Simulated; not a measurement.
**Charge state +1 of Ti_Zr in ZrO2 (P2_1/c)**

One charge state (+1) of a substitutional impurity in ZrO2 (P2_1/c), run in a cell of 96 host atoms with 1 Zr taken out and 1 Ti put in.

Method: plane-wave PAW DFT, r2SCAN; relaxation and single points of a defect supercell at fixed charge in a uniform background.

### 1. Set-up

The cell holds 96 atoms: 31 Zr, 64 O and 1 Ti. Its edges and angles: a = 10.304 Å, b = 10.454 Å, c = 10.658 Å, α = 90.0°, β = 99.4°, γ = 90.0°. It derives from ZrO2 (space group P2_1/c). Nearest the centre at fractional (0.638, 0.521, 0.605): Ti88 at 0.00 Å, O90 at 2.05 Å, O24 at 2.07 Å, O68 at 2.15 Å, O77 at 2.16 Å, O91 at 2.17 Å, O93 at 2.26 Å, O58 at 2.27 Å. The cell carries charge +1.

Screening for the image-charge correction: ε∞ = principal values (4.99, 5.46, 5.48), ε0 = principal values (17.55, 22.75, 24.92), computed on the host (DFPT, PBEsol, on the r2SCAN cell), and a cell off the functional's own equilibrium shifts the ionic part.

The cell's shortest repeat is 10.3 Å.

Spin is on, and the cell's moment is fixed at 1 μB.

### 2. Relaxation, r2SCAN

Each atom starts 0.05 Å or so off its site in a random direction. Forces are taken at one point at (¼, ¼, ¼). The cell holds 1 electron fewer than the neutral one, with a uniform background that keeps it neutral on the whole. The electron count is odd, so at least one spin is unpaired; this run locks the moment at 1 μB.

The input, qp1_M1.relax/input.yaml:

```yaml
crystal:
  lattice:
    - [10.30448712, 0.0, 0.00352834]
    - [0.0, 10.45403705, 0.0]
    - [-1.74354127, 0.0, 10.51483505]
  atoms:
    - { symbol: Zr, position: [0.36192815, 0.47894413, 0.39512011] }
    - { symbol: Zr, position: [0.36192815, 0.27105587, 0.14512011] }
[... 7 atom lines left out ...]
    - { symbol: O, position: [0.22480158, 0.37131398, 0.48895345] }
    - { symbol: O, position: [0.4653976, 0.33315554, 0.32798761] }
[... 1 atom line left out ...]
    - { symbol: Zr, position: [0.36192815, 0.47894413, 0.89512011] }
    - { symbol: Zr, position: [0.36192815, 0.27105587, 0.64512011] }
[... 8 atom lines left out ...]
    - { symbol: O, position: [0.4653976, 0.33315554, 0.82798761] }
    - { symbol: O, position: [0.4653976, 0.41684446, 0.57798761] }
[... 4 atom lines left out ...]
    - { symbol: O, position: [0.0346024, 0.58315554, 0.42201239] }
[... 3 atom lines left out ...]
    - { symbol: O, position: [0.27519842, 0.62131398, 0.26104655] }
[... 1 atom line left out ...]
    - { symbol: O, position: [0.4653976, 0.83315554, 0.32798761] }
[... 2 atom lines left out ...]
    - { symbol: Zr, position: [0.36192815, 0.77105587, 0.64512011] }
[... 2 atom lines left out ...]
    - { symbol: O, position: [0.0346024, 0.58315554, 0.92201239] }
    - { symbol: O, position: [0.0346024, 0.66684446, 0.67201239] }
    - { symbol: O, position: [0.27519842, 0.62868602, 0.51104655] }
[... 1 atom line left out ...]
    - { symbol: O, position: [0.27519842, 0.62131398, 0.76104655] }
[... 1 atom line left out ...]
    - { symbol: O, position: [0.4653976, 0.83315554, 0.82798761] }
    - { symbol: O, position: [0.4653976, 0.91684446, 0.57798761] }
    - { symbol: Zr, position: [0.86192815, 0.47894413, 0.39512011] }
[... 1 atom line left out ...]
    - { symbol: Zr, position: [0.63807185, 0.22894413, 0.35487989] }
[... 4 atom lines left out ...]
    - { symbol: O, position: [0.72480158, 0.37868602, 0.23895345] }
[... 1 atom line left out ...]
    - { symbol: O, position: [0.72480158, 0.37131398, 0.48895345] }
[... 2 atom lines left out ...]
    - { symbol: Zr, position: [0.86192815, 0.47894413, 0.89512011] }
    - { symbol: Zr, position: [0.86192815, 0.27105587, 0.64512011] }
    - { symbol: Zr, position: [0.63807185, 0.22894413, 0.85487989] }
[... 2 atom lines left out ...]
    - { symbol: O, position: [0.5346024, 0.16684446, 0.67201239] }
    - { symbol: O, position: [0.77519842, 0.12868602, 0.51104655] }
    - { symbol: O, position: [0.72480158, 0.37868602, 0.73895345] }
    - { symbol: O, position: [0.77519842, 0.12131398, 0.76104655] }
    - { symbol: O, position: [0.72480158, 0.37131398, 0.98895345] }
    - { symbol: O, position: [0.9653976, 0.33315554, 0.82798761] }
    - { symbol: O, position: [0.9653976, 0.41684446, 0.57798761] }
[... 2 atom lines left out ...]
    - { symbol: Zr, position: [0.63807185, 0.72894413, 0.35487989] }
[... 1 atom line left out ...]
    - { symbol: O, position: [0.5346024, 0.58315554, 0.42201239] }
    - { symbol: O, position: [0.5346024, 0.66684446, 0.17201239] }
    - { symbol: O, position: [0.77519842, 0.62868602, 0.01104655] }
[... 1 atom line left out ...]
    - { symbol: O, position: [0.77519842, 0.62131398, 0.26104655] }
    - { symbol: O, position: [0.72480158, 0.87131398, 0.48895345] }
[... 3 atom lines left out ...]
    - { symbol: Zr, position: [0.86192815, 0.77105587, 0.64512011] }
    - { symbol: Zr, position: [0.63807185, 0.72894413, 0.85487989] }
    - { symbol: Ti, position: [0.63807185, 0.52105587, 0.60487989] }
    - { symbol: O, position: [0.5346024, 0.58315554, 0.92201239] }
    - { symbol: O, position: [0.5346024, 0.66684446, 0.67201239] }
    - { symbol: O, position: [0.77519842, 0.62868602, 0.51104655] }
    - { symbol: O, position: [0.72480158, 0.87868602, 0.73895345] }
    - { symbol: O, position: [0.77519842, 0.62131398, 0.76104655] }
[... 2 atom lines left out ...]
    - { symbol: O, position: [0.9653976, 0.91684446, 0.57798761] }
  host:
    repeats: [2, 2, 2]
    atoms:
      - { symbol: Zr, position: [0.7238563, 0.95788826, 0.79024022] }
      - { symbol: Zr, position: [0.7238563, 0.54211174, 0.29024022] }
      # ... 10 more atoms of the perfect host
total_charge: 1
basis:
  ecutwfc: 500
  xc_grid: 2
hamiltonian:
  xc: r2scan
  pseudopotentials: { kind: paw, paw: { folder: soft_1 } }
kpoints:
  mp_grid: { grid: [1, 1, 1], shift: [0.25, 0.25, 0.25] }
magnetization:
  spin_polarized: true
  initial_magnetization: 1
  spin_locking: { lock_magnetization: hard }
scf:
  occupations: { method: fixed }
  max_iter: 80
output:
  forces: true
  charged_corrections:
    epsilon: [[5.41, 0.0, 0.17], [0.0, 5.46, 0.0], [0.17, 0.0, 5.06]]
    static_epsilon: [[24.57, 0.0, 1.56], [0.0, 22.75, 0.0], [1.56, 0.0, 17.9]]
    defect_position: [0.638072, 0.521056, 0.60488]
relax:
  f_tol: 0.02
  max_steps: 80
  random_displacement: { amplitude: 0.05, seed: 3393 }
checkpoint:
  write: "../qp1_M1.relax.run"
  compress: false
  write_wavefunctions: true
  write_every: 100000
```

Command:

```
dft run input.yaml --threads 8 --pin off --max-ram 15073MiB --backend cpu --events-out ev --progress --plain --runs-dir out
```

Numbers of over 12 decimals in the logs are rounded to 6 here.

Log:

```text
[... repeated set-up lines and file paths are left out, and long positions are rounded to six places ...]
Warning: This run holds its total moment fixed (magnetization.spin_locking.lock_magnetization: hard) and mixes its density by anderson or broyden (scf.mixing.algorithm, typed or taken by auto). [...]
Engine: dft, aarch64-unknown-linux-gnu
Pseudopotentials: kind: paw
Pseudopotential: Zr, paw, valence charge 12, recommended cutoff 500 eV (meta_gga), soft_1/Zr.paw
Pseudopotential: O, paw, valence charge 6, recommended cutoff 500 eV (meta_gga), soft_1/O.paw
Pseudopotential: Ti, paw, valence charge 12, recommended cutoff 500 eV (meta_gga), soft_1/Ti.paw
Functional definition: r2SCAN
  parameter k0 = 0.174
  parameter k1 = 0.065
  parameter a1 = 4.9479
  exchange = r2scan_x(k0 = k0, k1 = k1, a1 = a1)
  correlation = r2scan_c
Crystal: 96 atoms, lattice volume = 1132.759 Å³
Basis set: ecut = 500 eV, 28759 PW (Γ), exchange–correlation on 160×160×160 points (8 copies of the dense FFT grid, shifted against one another)
Bands: 480, of which v1, the nominal top of the filled ones, is band 384 counted from 1 (383 counted from 0)
Symmetry: 1 space group operations
k-points: 1
Non-local potential: Zr, projectors of the file, l = 0: 3, l = 1: 2, l = 2: 2, l = 3: 1
Non-local potential: O, projectors of the file, l = 0: 2, l = 1: 2, l = 2: 1
Non-local potential: Ti, projectors of the file, l = 0: 3, l = 1: 2, l = 2: 3, l = 3: 1
PAW form: soft (Blöchl's): semilocal exchange-correlation on the pseudo side does not see the compensation charge
PAW frozen core: Zr, regenerated for the run's functional (the file was generated under x = pbe(κ = 0.804, μ = 0.219515), c = pbe(β = 0.066725))
PAW frozen core: O, regenerated for the run's functional (the file was generated under x = pbe(κ = 0.804, μ = 0.219515), c = pbe(β = 0.066725))
PAW frozen core: Ti, regenerated for the run's functional (the file was generated under x = pbe(κ = 0.804, μ = 0.219515), c = pbe(β = 0.066725))
PAW one-centre angular grid: Zr, 590 points (default); XC on 160 Gauss nodes
PAW one-centre angular grid: O, 302 points (default); XC on 160 Gauss nodes
PAW one-centre angular grid: Ti, 590 points (default); XC on 160 Gauss nodes
Initial density: superposition of atomic densities (chi_scale 0.1, normalization cell, long waves kept (reshape's long-wave potential 0.14 eV rms))
Starting moments: Σ|m| = 1 μB on 96 of 96 sites
Initial wavefunctions: pseudopotential atomic-orbital guess
Functional: x = r2scan, c = r2scan; τ floored in thin density (d = 2e-4 eV/Å³)
SCF iter   1: F=—  HF=-169137.487522 eV  |F-HF|=—  |Δ(HF+E_count)|=         —  Δρ=3.39e-2 (↑3.25e-2 ↓3.39e-2)  dr2=5.46e1  dr2_τ=2.21e0  dr2_m=2.70e-1  M=1.000 μB ∫|m|=1.085 μB  β_m=1.20  ethr=3.10e-3  ⟨swp⟩=5.0  Hψ=2632  notcnv=0  defer=186
preconditioner: auto → Resta (q_TF=auto, 2.557 Å⁻¹)  ε∞=3.7  [insulator: Δε(μ)=0.279 eV  Ē_g=17.626 eV  n_scr=316 (ndim 8)  ℏωp=29.1 eV  f_vac=0.000  ε∞_Penn≈3.7]
spin=Collinear: Resta preconditioning applied to the charge; magnetization (m = ρ↑ − ρ↓) channel mixes plain (no charge-response kernel on spin).
SCF iter   2: F=—  HF=-169135.820390 eV  |F-HF|=—  |Δ(HF+E_count)|=    1.67e0  Δρ=2.18e-2 (↑2.18e-2 ↓2.18e-2)  dr2=1.99e1  dr2_τ=3.00e-1  dr2_m=5.57e-2  M=1.000 μB ∫|m|=1.237 μB  β_m=1.20  ethr=3.10e-3  ⟨swp⟩=3.0  Hψ=1512  notcnv=0  defer=188  κ⁻¹=1.0e0(r=1)
SCF iter   3: F=—  HF=-169138.823436 eV  |F-HF|=—  |Δ(HF+E_count)|=    3.00e0  Δρ=1.62e-2 (↑1.38e-2 ↓1.62e-2)  dr2=8.43e0  dr2_τ=1.20e-1  dr2_m=1.72e-1  M=1.000 μB ∫|m|=1.506 μB  β_m=1.20  ethr=2.59e-3  ⟨swp⟩=2.5  Hψ=1550  notcnv=0  defer=188  κ⁻¹=1.7e-1(r=2)
SCF iter   4: F=—  HF=-169139.132779 eV  |F-HF|=—  |Δ(HF+E_count)|=   3.09e-1  Δρ=1.14e-2 (↑1.03e-2 ↓1.14e-2)  dr2=3.99e0  dr2_τ=7.07e-2  dr2_m=1.24e-1  M=1.000 μB ∫|m|=1.386 μB  β_m=1.20  ethr=1.10e-3  ⟨swp⟩=2.0  Hψ=976  notcnv=0  defer=186  κ⁻¹=9.4e-2(r=3)
SCF iter   5: F=—  HF=-169139.517863 eV  |F-HF|=—  |Δ(HF+E_count)|=   3.85e-1  Δρ=6.44e-3 (↑4.18e-3 ↓6.44e-3)  dr2=1.32e0  dr2_τ=1.86e-2  dr2_m=5.87e-2  M=1.000 μB ∫|m|=1.418 μB  β_m=1.20  ethr=5.20e-4  ⟨swp⟩=3.0  Hψ=1642  notcnv=0  defer=185  κ⁻¹=2.0e-2(r=4)
SCF iter   6: F=—  HF=-169139.518685 eV  |F-HF|=—  |Δ(HF+E_count)|=   8.22e-4  Δρ=5.44e-3 (↑2.05e-3 ↓5.44e-3)  dr2=8.58e-1  dr2_τ=1.16e-2  dr2_m=6.58e-2  M=1.000 μB ∫|m|=1.419 μB  β_m=1.20  ethr=1.72e-4  ⟨swp⟩=2.0  Hψ=1134  notcnv=0  defer=188  κ⁻¹=8.4e-3(r=5)
SCF iter   7: F=—  HF=-169139.519281 eV  |F-HF|=—  |Δ(HF+E_count)|=   5.96e-4  Δρ=4.38e-3 (↑1.34e-3 ↓4.38e-3)  dr2=5.01e-1  dr2_τ=6.44e-3  dr2_m=4.45e-2  M=1.000 μB ∫|m|=1.381 μB  β_m=1.20  ethr=1.12e-4  ⟨swp⟩=2.0  Hψ=798  notcnv=0  defer=189  κ⁻¹=2.9e-3(r=6)
SCF iter   8: F=—  HF=-169139.523048 eV  |F-HF|=—  |Δ(HF+E_count)|=   3.77e-3  Δρ=3.36e-3 (↑9.25e-4 ↓3.36e-3)  dr2=3.03e-1  dr2_τ=3.48e-3  dr2_m=2.76e-2  M=1.000 μB ∫|m|=1.365 μB  β_m=1.20  ethr=6.53e-5  ⟨swp⟩=2.0  Hψ=779  notcnv=0  defer=189  κ⁻¹=4.1e-4(r=7)
SCF iter   9: F=—  HF=-169139.535170 eV  |F-HF|=—  |Δ(HF+E_count)|=   1.21e-2  Δρ=3.31e-3 (↑4.67e-4 ↓3.31e-3)  dr2=2.93e-1  dr2_τ=3.05e-3  dr2_m=2.79e-2  M=1.000 μB ∫|m|=1.363 μB  β_m=1.20  ethr=3.95e-5  ⟨swp⟩=2.0  Hψ=779  notcnv=0  defer=189  κ⁻¹=2.1e-4(r=8)
SCF iter  10: F=—  HF=-169139.530404 eV  |F-HF|=—  |Δ(HF+E_count)|=   4.77e-3  Δρ=2.95e-4 (↑2.29e-4 ↓2.95e-4)  dr2=1.79e-3  dr2_τ=5.29e-5  dr2_m=1.55e-4  M=1.000 μB ∫|m|=1.340 μB  β_m=1.20  ethr=3.83e-5  ⟨swp⟩=1.0  Hψ=775  notcnv=0  defer=185  κ⁻¹=1.8e-4(r=8)
SCF iter  11: F=—  HF=-169139.528796 eV  |F-HF|=—  |Δ(HF+E_count)|=   1.61e-3  Δρ=1.61e-4 (↑1.38e-4 ↓1.61e-4)  dr2=6.08e-4  dr2_τ=1.48e-5  dr2_m=1.89e-5  M=1.000 μB ∫|m|=1.340 μB  β_m=1.20  ethr=2.34e-7  ⟨swp⟩=2.0  Hψ=1221  notcnv=0  defer=185  κ⁻¹=2.4e-5(r=8)
SCF iter  12: F=—  HF=-169139.528998 eV  |F-HF|=—  |Δ(HF+E_count)|=   2.02e-4  Δρ=2.79e-4 (↑8.39e-5 ↓2.79e-4)  dr2=2.21e-3  dr2_τ=2.55e-5  dr2_m=1.66e-4  M=1.000 μB ∫|m|=1.340 μB  β_m=1.20  ethr=7.93e-8  ⟨swp⟩=2.0  Hψ=1345  notcnv=0  defer=185  κ⁻¹=1.1e-5(r=8)
SCF iter  13: F=—  HF=-169139.529147 eV  |F-HF|=—  |Δ(HF+E_count)|=   1.49e-4  Δρ=4.72e-4 (↑3.82e-5 ↓4.72e-4)  dr2=6.16e-3  dr2_τ=6.23e-5  dr2_m=5.68e-4  M=1.000 μB ∫|m|=1.341 μB  β_m=1.20  ethr=7.93e-8  ⟨swp⟩=2.5  Hψ=1073  notcnv=0  defer=189  κ⁻¹=5.6e-6(r=8)
SCF iter  14: F=—  HF=-169139.529093 eV  |F-HF|=—  |Δ(HF+E_count)|=   5.36e-5  Δρ=1.32e-4 (↑2.08e-5 ↓1.32e-4)  dr2=4.79e-4  dr2_τ=4.92e-6  dr2_m=4.54e-5  M=1.000 μB ∫|m|=1.341 μB  β_m=1.20  ethr=7.93e-8  ⟨swp⟩=2.0  Hψ=840  notcnv=0  defer=189  κ⁻¹=4.1e-6(r=8)
[...]
SCF iter   1: F=—  HF=-169141.751745 eV  |F-HF|=—  |Δ(HF+E_count)|=         —  Δρ=7.36e-5 (↑6.66e-5 ↓7.36e-5)  dr2=1.49e-4  dr2_τ=4.62e-4  dr2_m=2.11e-6  M=1.000 μB ∫|m|=1.334 μB  β_m=1.20  ethr=1.69e-7  ⟨swp⟩=4.0  Hψ=2073  notcnv=0  defer=189
SCF iter   2: F=—  HF=-169141.752239 eV  |F-HF|=—  |Δ(HF+E_count)|=   4.94e-4  Δρ=4.70e-5 (↑4.70e-5 ↓4.69e-5)  dr2=5.91e-5  dr2_τ=1.24e-6  dr2_m=3.54e-8  M=1.000 μB ∫|m|=1.334 μB  β_m=1.20  ethr=1.94e-8  ⟨swp⟩=2.0  Hψ=1791  notcnv=0  defer=187  κ⁻¹=1.0e0(r=1)
SCF iter   3: F=—  HF=-169141.750418 eV  |F-HF|=—  |Δ(HF+E_count)|=   1.82e-3  Δρ=2.87e-5 (↑2.85e-5 ↓2.87e-5)  dr2=2.17e-5  dr2_τ=4.90e-7  dr2_m=3.36e-8  M=1.000 μB ∫|m|=1.334 μB  β_m=1.20  ethr=7.71e-9  ⟨swp⟩=2.0  Hψ=1476  notcnv=0  defer=185  κ⁻¹=2.9e-2(r=2)
SCF iter   4: F=—  HF=-169141.750420 eV  |F-HF|=—  |Δ(HF+E_count)|=   1.31e-6  Δρ=1.29e-5 (↑1.27e-5 ↓1.29e-5)  dr2=4.71e-6  dr2_τ=1.14e-7  dr2_m=5.44e-8  M=1.000 μB ∫|m|=1.334 μB  β_m=1.20  ethr=2.83e-9  ⟨swp⟩=2.0  Hψ=1542  notcnv=0  defer=185  κ⁻¹=6.6e-3(r=3)
SCF iter   5: F=—  HF=-169141.750421 eV  |F-HF|=—  |Δ(HF+E_count)|=   8.17e-7  Δρ=5.35e-6 (↑5.02e-6 ↓5.35e-6)  dr2=1.04e-6  dr2_τ=1.67e-8  dr2_m=5.93e-9  M=1.000 μB ∫|m|=1.334 μB  β_m=1.20  ethr=6.14e-10  ⟨swp⟩=2.0  Hψ=1542  notcnv=0  defer=185  κ⁻¹=9.1e-4(r=4)
SCF iter   6: F=—  HF=-169141.750421 eV  |F-HF|=—  |Δ(HF+E_count)|=   1.80e-7  Δρ=3.39e-6 (↑2.47e-6 ↓3.39e-6)  dr2=2.70e-7  dr2_τ=5.92e-9  dr2_m=1.49e-8  M=1.000 μB ∫|m|=1.334 μB  β_m=1.20  ethr=1.36e-10  ⟨swp⟩=2.0  Hψ=1476  notcnv=0  defer=185  κ⁻¹=2.4e-4(r=5)
SCF iter   7: F=-169141.750421 eV  HF=-169141.750421 eV  |F-HF|=2.09e-8  |Δ(HF+E_count)|=   4.00e-8  Δρ=1.71e-6 (↑1.71e-6 ↓1.71e-6)  dr2=8.94e-8  dr2_τ=1.63e-9  dr2_m=5.45e-11  M=1.000 μB ∫|m|=1.334 μB  ethr=1.30e-11  ⟨swp⟩=3.0  Hψ=2339  notcnv=0
SCF 9 converged in 7 iterations: F = -169141.750421 eV  dr2 = 8.94e-8
relax step   9: F+E_penalty+E_count = -169141.75042084 eV  Δ(F+E_penalty+E_count) = -3.831e-4 eV  max|allowed force component| = 1.424e-2 eV/Å  Δτ_max = 0.0033 Å  (7 SCF iters, accepted)
NSCF: frozen V_eff on 1 k-points
the band table was solved once a step of the walk had ended and its energy, with any forces and stress, was formed, with the checks that follow a solve (3963 applications of the Hamiltonian). They found nothing against the state; [...]
iter 1 solved again at ethr=1.17e-11 eV; its pass at ethr=3.10e-3 eV (dr2=8.95e-8 eV) is discarded
SCF iter   1: F=—  HF=-169141.750421 eV  |F-HF|=—  |Δ(HF+E_count)|=         —  Δρ=1.71e-6 (↑1.71e-6 ↓1.71e-6)  dr2=8.95e-8  dr2_τ=1.63e-9  dr2_m=5.49e-11  M=1.000 μB ∫|m|=1.334 μB  β_m=1.20  ethr=1.17e-11  ⟨swp⟩=1.0  Hψ=2660  notcnv=0
SCF iter   2: F=-169141.750421 eV  HF=-169141.750421 eV  |F-HF|=1.82e-8  |Δ(HF+E_count)|=   1.25e-8  Δρ=1.26e-6 (↑1.26e-6 ↓1.26e-6)  dr2=4.91e-8  dr2_τ=8.82e-10  dr2_m=5.07e-11  M=1.000 μB ∫|m|=1.334 μB  ethr=1.17e-11  ⟨swp⟩=2.0  Hψ=1735  notcnv=0
SCF 10 converged in 2 iterations: F = -169141.750421 eV  dr2 = 4.91e-8
NSCF: frozen V_eff on 1 k-points
the band table was solved once a step of the walk had ended and its energy, with any forces and stress, was formed, with the checks that follow a solve (2696 applications of the Hamiltonian). They found nothing against the state; [...]
SCF converged after 2 iterations
Stability not checked: this state was not tested for a lower state beside it, because the mixer in use, unlike msr1, does not test its closes by its own steps (another_mixer; see scf.mixing.algorithm and scf.lower_state_search)
Magnetization: 1.0000 μB (384.0000 up, 383.0000 down)
Absolute magnetization: 1.3343 μB (∫|ρ↑−ρ↓|, with the PAW one-centre terms)
Spin contamination: 0.0037 ħ² per cell (⟨S²⟩ above its minimum at these occupations)
Per-site moments (μB) at R_I (Å): [(-0.000116452, 0.842063), (-0.000111622, 0.845125), (-0.00347658, 0.852790), [... 93 left out ...]
Free energy (F): -169141.750421 eV
Harris-Foulkes:  -169141.750421 eV  (|F-HF|=1.82e-8)
Internal energy: -169141.750421 eV  (E = F + TS)
E sigma→0 (E₀):  -169141.750421 eV
Fermi energy:    9.806529 (↑ 9.806187, ↓ 9.806529) eV
--- Per-component energies (eV) ---
  E_band       = -3808.274261
  E_kinetic    = 20965.769461
  E_local      = -40352.851744  (includes V_loc(G=0)·N_el)
  E_nonlocal   = 5575.783422
  E_hartree    = 14118.521205
  E_xc         = -9334.928763
  E_vxc        = -13052.099100  (∫ρ·V_xc dr)
  E_paw        = -103980.436977  (= ΣΔE_a)
  E_vpaw       = -5980.994229  (= ΣTr[D̂ρ^β])
  E_aug_tail   = 0.017032  (compensation charges beyond the density's cutoff)
  E_vtau       = 799.057670  (kinetic-family band-sum trace: ∫τ·v_τ [+ j·A + Jᵃ·Aᵃ] dr)
  E_ewald      = -56126.219372
  E_core_change = -7.404685  (= ΣΔE_core)
  E_smearing   = -0.000000  (= −TS)
  E_closure    = -0.000000  (closes the sum)
  E_deformation_potential = 20.019748  (in the stress; not in F)
  Σ components = -169141.750421   (vs F -169141.750421, Δ=0.00e0)
--- Forces (eV/Å), atoms counted from 1 ---
  atom   1  Zr    -0.00891468    -0.00466383    -0.00357863
  atom   2  Zr    -0.00720915    -0.00203658     0.00133813
  [... 21 atoms left out ...]
  atom  24  O     -0.00030064    -0.00139740     0.00429800
  [... 33 atoms left out ...]
  atom  58  O      0.00133622     0.00088145     0.00157402
  [... 9 atoms left out ...]
  atom  68  O     -0.00055230    -0.00004576    -0.00464113
  [... 8 atoms left out ...]
  atom  77  O      0.00621032     0.00156957     0.00126571
  [... 9 atoms left out ...]
  atom  87  Zr    -0.00275583     0.00584388     0.00068492
  atom  88  Ti     0.00420215     0.01044966     0.00914007
  [... 1 atom left out ...]
  atom  90  O      0.00540600    -0.01033309    -0.00896130
  atom  91  O     -0.00367422    -0.00441824     0.00401606
  [... 1 atom left out ...]
  atom  93  O     -0.00300463    -0.00647659    -0.00623080
  [... 3 atoms left out ...]
  max |Σ_I F_I| component: 1.47e-3 eV/Å
--- Charged-cell corrections in eV (Makov–Payne, q = +1.000 e, ε = [[24.570, 0.000, 1.560], [0.000, 22.750, 0.000], [1.560, 0.000, 17.900]]) ---
  F (periodic)     = -169141.750421  (uncorrected; the corrections below are reported, never added to it)
  E_corr1          = +0.090423  (monopole, q²α_M/2ε̄L, of the cell on which ε is isotropic)
  F Makov-Payne    = -169141.659998  (F + E_corr1; no measured alignment; for a localised charge, not one spread in a band: unchecked)
  no potential alignment in this run, which stands beside a crystal: run the host's input off dft write-host-input, and read the two finished runs by dft place-levels (neither reads a slab, a wire or a sheet, whose cell leaves a vacuum)
--- Band table (eV) ---
  k-point 0 ↑: bands = ["-48.9598", "-39.1540", "-39.1351", "-39.1180", [... 472 left out ...] "17.2668", "17.3030", "17.3402", "17.3718"]
  k-point 0 ↓: bands = ["-48.9606", "-39.1544", "-39.1364", "-39.1224", [... 472 left out ...] "17.2713", "17.3070", "17.3448", "17.3759"]
--- Relaxed structure (9 steps of the walk, 9 accepted, 0 SCFs on fresh bases) ---
  F+E_penalty+E_count = -169141.75042084 eV   max|allowed force component| = 1.424e-2 eV/Å
  atoms:
    - { symbol: Zr, position: [0.364583, 0.478603, 0.394936] }
    - { symbol: Zr, position: [0.362185, 0.270051, 0.143882] }
    [... 21 atoms left out ...]
    - { symbol: O, position: [0.474646, 0.418622, 0.579548] }
    [... 33 atoms left out ...]
    - { symbol: O, position: [0.724505, 0.369692, 0.488056] }
    [... 9 atoms left out ...]
    - { symbol: O, position: [0.720134, 0.387624, 0.733082] }
    [... 8 atoms left out ...]
    - { symbol: O, position: [0.537514, 0.580953, 0.429370] }
    [... 9 atoms left out ...]
    - { symbol: Zr, position: [0.639932, 0.727485, 0.856252] }
    - { symbol: Ti, position: [0.627362, 0.524450, 0.603012] }
    [... 1 atom left out ...]
    - { symbol: O, position: [0.538281, 0.656920, 0.669908] }
    - { symbol: O, position: [0.769653, 0.622937, 0.516932] }
    [... 1 atom left out ...]
    - { symbol: O, position: [0.776569, 0.625442, 0.764134] }
    [... 3 atoms left out ...]
```

Elapsed: 10 min, on 8 threads of Arm Neoverse V1, shared host; peak memory 7.9 GiB.

[end of part 1 of 2]

[Logs are printed without paths, hosts, clocks, repeated set-up lines and the standing remarks that a program may print on its own settings, such as how far it seeks lower states.]

[Hosts, paths, dates, database ids (printed as entryN), source tags and the programs' standing remarks are cut or masked in the printed files.]

[A defect's name tells the site on which it was built; relaxed atoms can leave that site.]

[For some hosts the program warned that the k-mesh of the response run may be too coarse for force constants and the static dielectric constant; such warnings are not shown here.]
